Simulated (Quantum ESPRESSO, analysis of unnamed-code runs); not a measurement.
## Vibrations at H_i in AlClO (Pmmn) from displaced atoms (Quantum ESPRESSO)

Aim: the highest vibrational modes at H_i in AlClO (Pmmn), charge +1, from forces under small displacements. Model: a cell of 48 host atoms with 1 H put in.

Calculated with Quantum ESPRESSO 7.5; Quantum ESPRESSO plane-wave DFT, LDA, GBRV 1.5 LDA potentials; relaxation and finite-displacement force constants of a defect supercell.

## (1) Set-up

The cell holds 49 atoms: 16 Al, 16 Cl, 16 O and 1 H. Its edges and angles: a = 9.529 Å, b = 9.529 Å, c = 7.615 Å, α = 90.0°, β = 90.0°, γ = 81.6°. It derives from AlClO. Nearest the centre at fractional (0.571, 0.429, 0.566): H49 at 0.03 Å, Cl41 at 1.20 Å, Cl30 at 2.38 Å, Al25 at 2.59 Å, Cl44 at 2.64 Å, Cl31 at 2.65 Å, O33 at 3.47 Å, Al14 at 3.48 Å. The cell carries charge +1.

The host's cell was relaxed beforehand at this level; the supercell's shortest repeat is 7.6 Å, and it is sampled at the zone centre.

## (2) Relaxation

Harmonic modes want a structure without forces; the start is slightly displaced and has no symmetry.

pw.in

```
&CONTROL
  calculation = 'relax'
  prefix = 'pwscf'
  outdir = './tmp'
  pseudo_dir = './pseudo'
  tprnfor = .true.
  disk_io = 'low'
  nstep = 90
  forc_conv_thr = 0.00047
  etot_conv_thr = 0.0001
/
&SYSTEM
  ibrav = 0
  nat = 49
  ntyp = 4
  ecutwfc = 45
  ecutrho = 360
  nbnd = 136
  occupations = 'smearing'
  smearing = 'fd'
  degauss = 0.00073499
  tot_charge = 1
  nosym = .true.
/
&ELECTRONS
  conv_thr = 5d-08
  electron_maxstep = 100
  mixing_beta = 0.5
/
&IONS
  ion_dynamics = 'bfgs'
/
ATOMIC_SPECIES
Al    26.9815 al_lda_v1.uspp.F.UPF
Cl    35.4500 cl_lda_v1.4.uspp.F.UPF
O     15.9990 o_lda_v1.2.uspp.F.UPF
H      1.0080 h_lda_v1.4.uspp.F.UPF
CELL_PARAMETERS angstrom
   6.2287027364    7.2114237600    0.0000000000
  -6.2287027364    7.2114237600    0.0000000000
   0.0000000000    0.0000000000    7.6146369613
ATOMIC_POSITIONS crystal
Al     0.1253121815    0.3753092191    0.8919205275
Al     0.3734547705    0.1255994992    0.8905071140
Al     0.1264662651    0.1263214269    0.1065698581
Al     0.3747623281    0.3762565596    0.1082424793
Cl    -0.0008407725   -0.0010946318    0.6738282261
Cl     0.2494392113    0.2477647779    0.6729843961
Cl    -0.0036304087    0.2509481275    0.3224861349
Cl     0.2483987607   -0.0010350914    0.3266485120
O     -0.0000056668    0.2496168443    0.9444796144
O      0.2493009165    0.0005982000    0.9496605614
O     -0.0023393125    0.0013455698    0.0486350696
O      0.2501294287    0.2520772755    0.0489718901
Al     0.1258806206    0.8759589396    0.8913109201
Al     0.3749803839    0.6252493852    0.8925861921
Al     0.1236040936    0.6265542806    0.1102161842
Al     0.3740308506    0.8777566938    0.1077745653
Cl     0.0013080698    0.5028528628    0.6753874171
Cl     0.2486334307    0.7515215655    0.6750218643
Cl     0.0004829248    0.7509375511    0.3259831192
Cl     0.2522995221    0.5006926525    0.3247831704
O     -0.0002372477    0.7492735526    0.9496880599
O      0.2479680122    0.5008270213    0.9490508705
O      0.0022732542    0.5001088455    0.0479554403
O      0.2497159590    0.7516296216    0.0466377964
Al     0.6243411157    0.3754565242    0.8949367307
Al     0.8754898060    0.1238295793    0.8917344949
Al     0.6262832347    0.1268857568    0.1066962888
Al     0.8750010360    0.3757323609    0.1073015465
Cl     0.4986038012   -0.0009210977    0.6738631530
Cl     0.7506786747    0.2517469097    0.6751723618
Cl     0.5006660559    0.2507241987    0.3254446452
Cl     0.7512612529   -0.0012724842    0.3272633503
O      0.4988061845    0.2519149215    0.9461117781
O      0.7472325932    0.0021340848    0.9476645964
O      0.5025321205    0.0021370476    0.0489242414
O      0.7494623311    0.2509649159    0.0515338270
Al     0.6245734180    0.8749982401    0.8938443240
Al     0.8745509824    0.6232989377    0.8923045705
Al     0.6239458076    0.6238608295    0.1080513055
Al     0.8749778974    0.8770440335    0.1079191393
Cl     0.4994928549    0.4992777865    0.6736522007
Cl     0.7464178251    0.7512288099    0.6746006036
Cl     0.4983174728    0.7534435009    0.3226745324
Cl     0.7500318602    0.4982094780    0.3276486780
O      0.4985593450    0.7482439875    0.9518980412
O      0.7516675258    0.4981955978    0.9488977701
O      0.4987933292    0.4991783218    0.0527267404
O      0.7492930633    0.7506004590    0.0489999380
H      0.5687752882    0.4285670012    0.5685192887
K_POINTS gamma
```

The run is started by

```
OMP_NUM_THREADS=1 mpirun -n 4 pw.x -in pw.in > pw.out
```

What it wrote:

```text
[shortened: banners, details of potentials and solvers, and blank lines are left out]
     gamma-point specific algorithms are used
     bravais-lattice index     =            0
     lattice parameter (alat)  =      18.0072  a.u.
     unit-cell volume          =    4616.3042 (a.u.)^3
     number of atoms/cell      =           49
     number of atomic types    =            4
     number of electrons       =       256.00
     number of Kohn-Sham states=          136
     kinetic-energy cutoff     =      45.0000  Ry
     charge density cutoff     =     360.0000  Ry
     scf convergence threshold =      5.0E-08
     mixing beta               =       0.5000
     number of iterations used =            8  plain     mixing
     energy convergence thresh.=      1.0E-04
     force convergence thresh. =      4.7E-04
     Exchange-correlation=  SLA  PZ   NOGX NOGC
                           (   1   1   0   0   0   0   0)
     nstep                     =           90
     crystal axes: (cart. coord. in units of alat)
               a(1) = (   0.653659   0.756789   0.000000 )
               a(2) = (  -0.653659   0.756789   0.000000 )
               a(3) = (   0.000000   0.000000   0.799103 )
     PseudoPot. # 1 for Al read from file:
     al_lda_v1.uspp.F.UPF
     Pseudo is Ultrasoft + core correction, Zval =  3.0
[...]
PseudoPot. # 2 for Cl read from file:
     cl_lda_v1.4.uspp.F.UPF
     Pseudo is Ultrasoft + core correction, Zval =  7.0
[...]
PseudoPot. # 3 for O  read from file:
     o_lda_v1.2.uspp.F.UPF
     Pseudo is Ultrasoft + core correction, Zval =  6.0
[...]
PseudoPot. # 4 for H  read from file:
     h_lda_v1.4.uspp.F.UPF
     Pseudo is Ultrasoft, Zval =  1.0
     atomic species   valence    mass     pseudopotential
     Al                3.00    26.98150     Al( 1.00)
     Cl                7.00    35.45000     Cl( 1.00)
     O                 6.00    15.99900     O ( 1.00)
     H                 1.00     1.00800     H ( 1.00)
     No symmetry found
     site n.     atom                  positions (alat units)
         1        Al     tau(   1) = (  -0.1634129   0.3788648   0.7127368  )
         2        Al     tau(   2) = (   0.1620129   0.3776788   0.7116073  )
         3        Al     tau(   3) = (   0.0000947   0.1913069   0.0851603  )
         4        Al     tau(   4) = (  -0.0009767   0.5683628   0.0864969  )
[...]
number of k points=     1  Fermi-Dirac smearing, width (Ry)=  0.0007
                       cart. coord. in units 2pi/alat
        k(    1) = (   0.0000000   0.0000000   0.0000000), wk =   2.0000000
     Dense  grid:   266328 G-vectors     FFT dimensions: ( 120, 120,  90)
     Smooth grid:    94155 G-vectors     FFT dimensions: (  80,  80,  64)
     starting charge     256.9648, renormalised to     256.0000
     Self-consistent Calculation
     iteration #  1     ecut=    45.00 Ry     beta= 0.50
     total energy              =   -1160.49506755 Ry
     estimated scf accuracy    <       8.25481373 Ry
     iteration #  2     ecut=    45.00 Ry     beta= 0.50
     total energy              =   -1162.96987948 Ry
     estimated scf accuracy    <       1.61234554 Ry
     iteration #  3     ecut=    45.00 Ry     beta= 0.50
     total energy              =   -1163.17559254 Ry
     estimated scf accuracy    <       0.08634946 Ry
[...]
[... 328 further cycles ...]
[...]
estimated scf accuracy    <       0.00000011 Ry
     iteration #  4     ecut=    45.00 Ry     beta= 0.50
     total energy              =   -1163.31198165 Ry
     estimated scf accuracy    <       0.00000001 Ry
     iteration #  5     ecut=    45.00 Ry     beta= 0.50
     total energy              =   -1163.31198165 Ry
     estimated scf accuracy    <          8.6E-10 Ry
     iteration #  6     ecut=    45.00 Ry     beta= 0.50
     End of self-consistent calculation
          k = 0.0000 0.0000 0.0000 ( 11786 PWs)   bands (ev):
   -14.9549 -14.2082 -14.2029 -14.0935 -14.0888 -13.5751 -13.5343 -13.3819
   -13.3171 -13.1113 -13.0908 -12.6469 -12.6049 -12.5604 -12.5474 -11.9962
   -11.1393  -9.8266  -9.6168  -9.5717  -9.4822  -9.3911  -9.3678  -9.2889
    -9.2413  -9.2253  -9.2058  -9.1809  -9.0117  -8.9298  -8.7422  -8.7339
[...]
the Fermi energy is     4.7736 ev
!    total energy              =   -1163.31198165 Ry
     estimated scf accuracy    <          8.1E-11 Ry
     smearing contrib. (-TS)   =       0.00000000 Ry
     internal energy E=F+TS    =   -1163.31198165 Ry
     The total energy is F=E-TS. E is the sum of the following terms:
     one-electron contribution =    -432.23802153 Ry
     hartree contribution      =     356.55732038 Ry
     xc contribution           =    -337.98012243 Ry
     ewald contribution        =    -749.65115806 Ry
     convergence has been achieved in   6 iterations
     Forces acting on atoms (cartesian axes, Ry/au):
     atom    1 type  1   force =    -0.00023134    0.00014140    0.00002886
     atom    2 type  1   force =     0.00015342    0.00016094   -0.00000354
     atom    3 type  1   force =    -0.00027616   -0.00045804   -0.00012374
     atom    4 type  1   force =    -0.00034273   -0.00023333   -0.00010998
[...]
Total force =     0.002450     Total SCF correction =     0.000014
     Energy error            =      1.3E-05 Ry
     Gradient error          =      7.2E-04 Ry/Bohr
     number of scf cycles    =  51
     number of bfgs steps    =  49
     energy             old  =   -1163.3119683884 Ry
     energy             new  =   -1163.3119816469 Ry
     CASE: energy            _new < energy            _old
     new trust radius        =       0.0063108228 bohr
     new conv_thr            =       0.0000000005 Ry
ATOMIC_POSITIONS (crystal)
Al               0.1244374068        0.3766169502        0.8914152377
Al               0.3759399090        0.1254130750        0.8934616371
Al               0.1263672201        0.1264577687        0.1105496363
Al               0.3733618031        0.3773266704        0.1038274575
[...]
Self-consistent Calculation
     iteration #  1     ecut=    45.00 Ry     beta= 0.50
     total energy              =   -1163.31199125 Ry
     estimated scf accuracy    <       0.00000443 Ry
     iteration #  2     ecut=    45.00 Ry     beta= 0.50
     total energy              =   -1163.31199169 Ry
     estimated scf accuracy    <       0.00000055 Ry
     iteration #  3     ecut=    45.00 Ry     beta= 0.50
     total energy              =   -1163.31199174 Ry
     estimated scf accuracy    <       0.00000009 Ry
     iteration #  4     ecut=    45.00 Ry     beta= 0.50
     total energy              =   -1163.31199175 Ry
     estimated scf accuracy    <          8.5E-09 Ry
     iteration #  5     ecut=    45.00 Ry     beta= 0.50
     total energy              =   -1163.31199175 Ry
     estimated scf accuracy    <          7.8E-10 Ry
     iteration #  6     ecut=    45.00 Ry     beta= 0.50
     End of self-consistent calculation
          k = 0.0000 0.0000 0.0000 ( 11786 PWs)   bands (ev):
   -14.9553 -14.2085 -14.2036 -14.0937 -14.0895 -13.5755 -13.5348 -13.3823
   -13.3176 -13.1118 -13.0914 -12.6477 -12.6048 -12.5617 -12.5474 -11.9967
   -11.1400  -9.8268  -9.6164  -9.5712  -9.4812  -9.3911  -9.3681  -9.2889
    -9.2411  -9.2252  -9.2058  -9.1806  -9.0089  -8.9298  -8.7421  -8.7337
[...]
the Fermi energy is     4.7735 ev
!    total energy              =   -1163.31199175 Ry
     estimated scf accuracy    <          7.1E-11 Ry
     smearing contrib. (-TS)   =       0.00000000 Ry
     internal energy E=F+TS    =   -1163.31199175 Ry
     The total energy is F=E-TS. E is the sum of the following terms:
     one-electron contribution =    -432.22487412 Ry
     hartree contribution      =     356.54955690 Ry
     xc contribution           =    -337.97987953 Ry
     ewald contribution        =    -749.65679500 Ry
     convergence has been achieved in   6 iterations
     Forces acting on atoms (cartesian axes, Ry/au):
     atom    1 type  1   force =    -0.00011686    0.00021097   -0.00003513
     atom    2 type  1   force =     0.00015679    0.00022770   -0.00002351
     atom    3 type  1   force =    -0.00016698   -0.00036307   -0.00012377
     atom    4 type  1   force =    -0.00031144   -0.00013587   -0.00013299
[...]
Total force =     0.002024     Total SCF correction =     0.000014
     Energy error            =      1.0E-05 Ry
     Gradient error          =      3.8E-04 Ry/Bohr
     bfgs converged in  52 scf cycles and  50 bfgs steps
     (criteria: energy <  1.0E-04 Ry, force <  4.7E-04 Ry/Bohr)
     End of BFGS Geometry Optimization
     Final energy             =   -1163.3119917530 Ry
Begin final coordinates
ATOMIC_POSITIONS (crystal)
Al               0.1244374068        0.3766169502        0.8914152377
Al               0.3759399090        0.1254130750        0.8934616371
Al               0.1263672201        0.1264577687        0.1105496363
Al               0.3733618031        0.3773266704        0.1038274575
[...]
End final coordinates
   JOB DONE.
```

Run time: 14 min. Hardware: 4 MPI ranks of Arm Neoverse V2, shared host; peak memory 1.5 GiB; 54 min of CPU time.

Relaxation path (22 of 52):

```
step  energy less that of the first step (eV)
   0                                   0.0000
   2                                  -1.0281
   5                                  -1.3183
   7                                  -1.3847
  10                                  -1.4220
  12                                  -1.4367
  15                                  -1.4524
  17                                  -1.4600
  19                                  -1.4667
  22                                  -1.4788
  24                                  -1.4966
  27                                  -1.5574
  29                                  -1.5650
  32                                  -1.6263
  34                                  -1.6400
  36                                  -1.6480
  39                                  -1.6554
  41                                  -1.6575
  44                                  -1.6591
  46                                  -1.6597
  49                                  -1.6603
  51                                  -1.6606
```

The atoms that moved most (Å):

```
atom      dx      dy      dz  length
 H49  -0.273  -0.779  -0.283   0.872
Cl41   0.102   0.180  -0.243   0.319
Al14  -0.102   0.003   0.105   0.147
 O47  -0.008   0.025  -0.124   0.127
Al25   0.088   0.017   0.043   0.100
 Cl6  -0.009   0.096   0.004   0.097
Cl31  -0.058   0.026   0.062   0.088
Cl18   0.079   0.000   0.015   0.081
```

First to last step the energy falls by 1.661 eV; the largest move, 0.87 Å, is that of H49.

## (3) Displaced atoms

Forces at +u and −u give one row of force constants by a central difference; the threshold is tighter, since small differences of forces are read.

5 atoms, the light atom and those nearest to it (Cl20, Cl30, Cl31, Cl41 and H49) are moved by ±0.015 Å along x, y and z, one at a time: 30 runs. The first:

pw.in

```
&CONTROL
  calculation = 'scf'
  prefix = 'pwscf'
  outdir = './tmp'
  pseudo_dir = './pseudo'
  tprnfor = .true.
  disk_io = 'low'
/
&SYSTEM
  ibrav = 0
  nat = 49
  ntyp = 4
  ecutwfc = 45
  ecutrho = 360
  nbnd = 136
  occupations = 'smearing'
  smearing = 'fd'
  degauss = 0.00073499
  tot_charge = 1
  nosym = .true.
/
&ELECTRONS
  conv_thr = 1d-09
  electron_maxstep = 100
  mixing_beta = 0.5
  startingpot = 'file'
  startingwfc = 'file'
/
ATOMIC_SPECIES
Al    26.9815 al_lda_v1.uspp.F.UPF
Cl    35.4500 cl_lda_v1.4.uspp.F.UPF
O     15.9990 o_lda_v1.2.uspp.F.UPF
H      1.0080 h_lda_v1.4.uspp.F.UPF
CELL_PARAMETERS angstrom
   6.2287027364    7.2114237600    0.0000000000
  -6.2287027364    7.2114237600    0.0000000000
   0.0000000000    0.0000000000    7.6146369613
ATOMIC_POSITIONS crystal
Al     0.1244374068    0.3766169502    0.8914152377
Al     0.3759399090    0.1254130750    0.8934616371
[... 22 atom lines left out ...]
Al     0.6325707188    0.3695251647    0.9006486278
[... 4 atom lines left out ...]
Cl     0.7500283217    0.2472921658    0.6767781098
Cl     0.4978232187    0.2571139377    0.3336102292
[... 9 atom lines left out ...]
Cl     0.5201820815    0.5035403795    0.6417292252
[... 2 atom lines left out ...]
Cl     0.7499378613    0.5012334866    0.3237083604
[... 4 atom lines left out ...]
H      0.4928445628    0.3965157237    0.5313941632
K_POINTS gamma
```

What it wrote:

```text
[shortened: banners, details of potentials and solvers, and blank lines are left out]
[banner, memory and clock lines left out]
     gamma-point specific algorithms are used
     bravais-lattice index     =            0
     lattice parameter (alat)  =      18.0072  a.u.
     unit-cell volume          =    4616.3042 (a.u.)^3
     number of atoms/cell      =           49
     number of atomic types    =            4
     number of electrons       =       256.00
     number of Kohn-Sham states=          136
     kinetic-energy cutoff     =      45.0000  Ry
     charge density cutoff     =     360.0000  Ry
     scf convergence threshold =      1.0E-09
     mixing beta               =       0.5000
     number of iterations used =            8  plain     mixing
     Exchange-correlation=  SLA  PZ   NOGX NOGC
                           (   1   1   0   0   0   0   0)
     crystal axes: (cart. coord. in units of alat)
               a(1) = (   0.653659   0.756789   0.000000 )
[...]
The initial density is read from file :
     ./tmp/pwscf.save/charge-density
     Self-consistent Calculation
     iteration #  1     ecut=    45.00 Ry     beta= 0.50
     total energy              =   -1163.30706821 Ry
     estimated scf accuracy    <       0.01727709 Ry
     iteration #  2     ecut=    45.00 Ry     beta= 0.50
[...]
total energy              =   -1163.31191739 Ry
     estimated scf accuracy    <          3.6E-09 Ry
     iteration #  9     ecut=    45.00 Ry     beta= 0.50
[...]
k = 0.0000 0.0000 0.0000 ( 11786 PWs)   bands (ev):
   -14.9551 -14.2076 -14.2044 -14.0939 -14.0893 -13.5759 -13.5349 -13.3825
[...]
the Fermi energy is     4.7741 ev
!    total energy              =   -1163.31191745 Ry
     estimated scf accuracy    <          2.4E-10 Ry
[...]
convergence has been achieved in   9 iterations
     Forces acting on atoms (cartesian axes, Ry/au):
     atom    1 type  1   force =     0.00013091    0.00019552   -0.00005181
[...]
Total force =     0.006252     Total SCF correction =     0.000047
```

Elapsed: 20 s, on 4 MPI ranks; peak memory 1.1 GiB; 78 s of CPU time.

Force on H49 when it is itself moved (eV/Å):

```
move       Fx       Fy       Fz
  −x   0.0458  -0.0618  -0.0380
  +x  -0.0307   0.0451   0.0271
  −y  -0.0427   0.1176   0.0804
  +y   0.0643  -0.1388  -0.0986
  −z  -0.0224   0.0782   0.0744
  +z   0.0427  -0.1007  -0.0872
```

The 30 runs took 9.6 min together.

## (4) The modes

The force constants among the moved atoms are symmetrised, corrected on the diagonal by the sum over all atoms, weighted by the masses and diagonalised.

Frequencies (cm⁻¹): 89, 117, 128, 134, 158, 182, 201, 225, 275, 278, 287, 291, 389, 624, 2015.

The highest, neighbours within 1.3 cm⁻¹ together:

```
mode (cm⁻¹)  modes   mostly on  share
       2015      1         H49   0.97
        624      1         H49   0.98
        389      1         H49   0.85
        291      1        Cl30   0.97
        287      1        Cl20   0.81
        278      1  2 Cl atoms   0.98
        275      1        Cl30   0.82
        225      1  3 Cl atoms   0.96
```

With one mass changed (modes that lie mostly on that atom and can be followed):

```
atom  new mass (u)  mode (cm⁻¹)  with the new mass (cm⁻¹)  old over new
 H49         2.014         2015                      1448         1.391
 H49         2.014          624                       446         1.399
 H49         2.014          389                       302         1.287
```

## (5) Results

| Item | Value |
| --- | --- |
| atoms displaced | 5 |
| highest modes | 2015, 624, 389, 291 cm⁻¹ |
| highest mode lies on | H49, share 0.97 |

**Reading.** The highest mode lies at 2015 cm⁻¹, with a share of 0.97 on H49. In the relaxed cell the nearest neighbours of H49 are Cl41 at 1.38 Å, Cl31 at 2.00 Å and Cl20 at 2.85 Å. A mass of 2.01 u on H49 moves the 2015 cm⁻¹ mode to 1448 cm⁻¹, a ratio of 1.391 against 1.414 for the atom alone on a fixed wall. The host's spectrum isn't part of this session; modes inside it are discrete here only because the other atoms are held. The runs told in this session's steps took 23 min of wall time together, on 4 MPI ranks. Limits: harmonic modes at zero temperature, one cell at the zone centre, and LDA's own bond lengths, which move frequencies by a few per cent; hydrogen in a bridge or a short hydrogen bond is strongly anharmonic, and modes on the outer displaced atoms depend on the cut.

[Logs are printed without paths, hosts, clocks, repeated set-up lines and the standing remarks that a program may print on its own settings, such as how far it seeks lower states.]

[Hosts, paths, dates, database ids (printed as entryN), source tags and the programs' standing remarks are cut or masked in the printed files.]
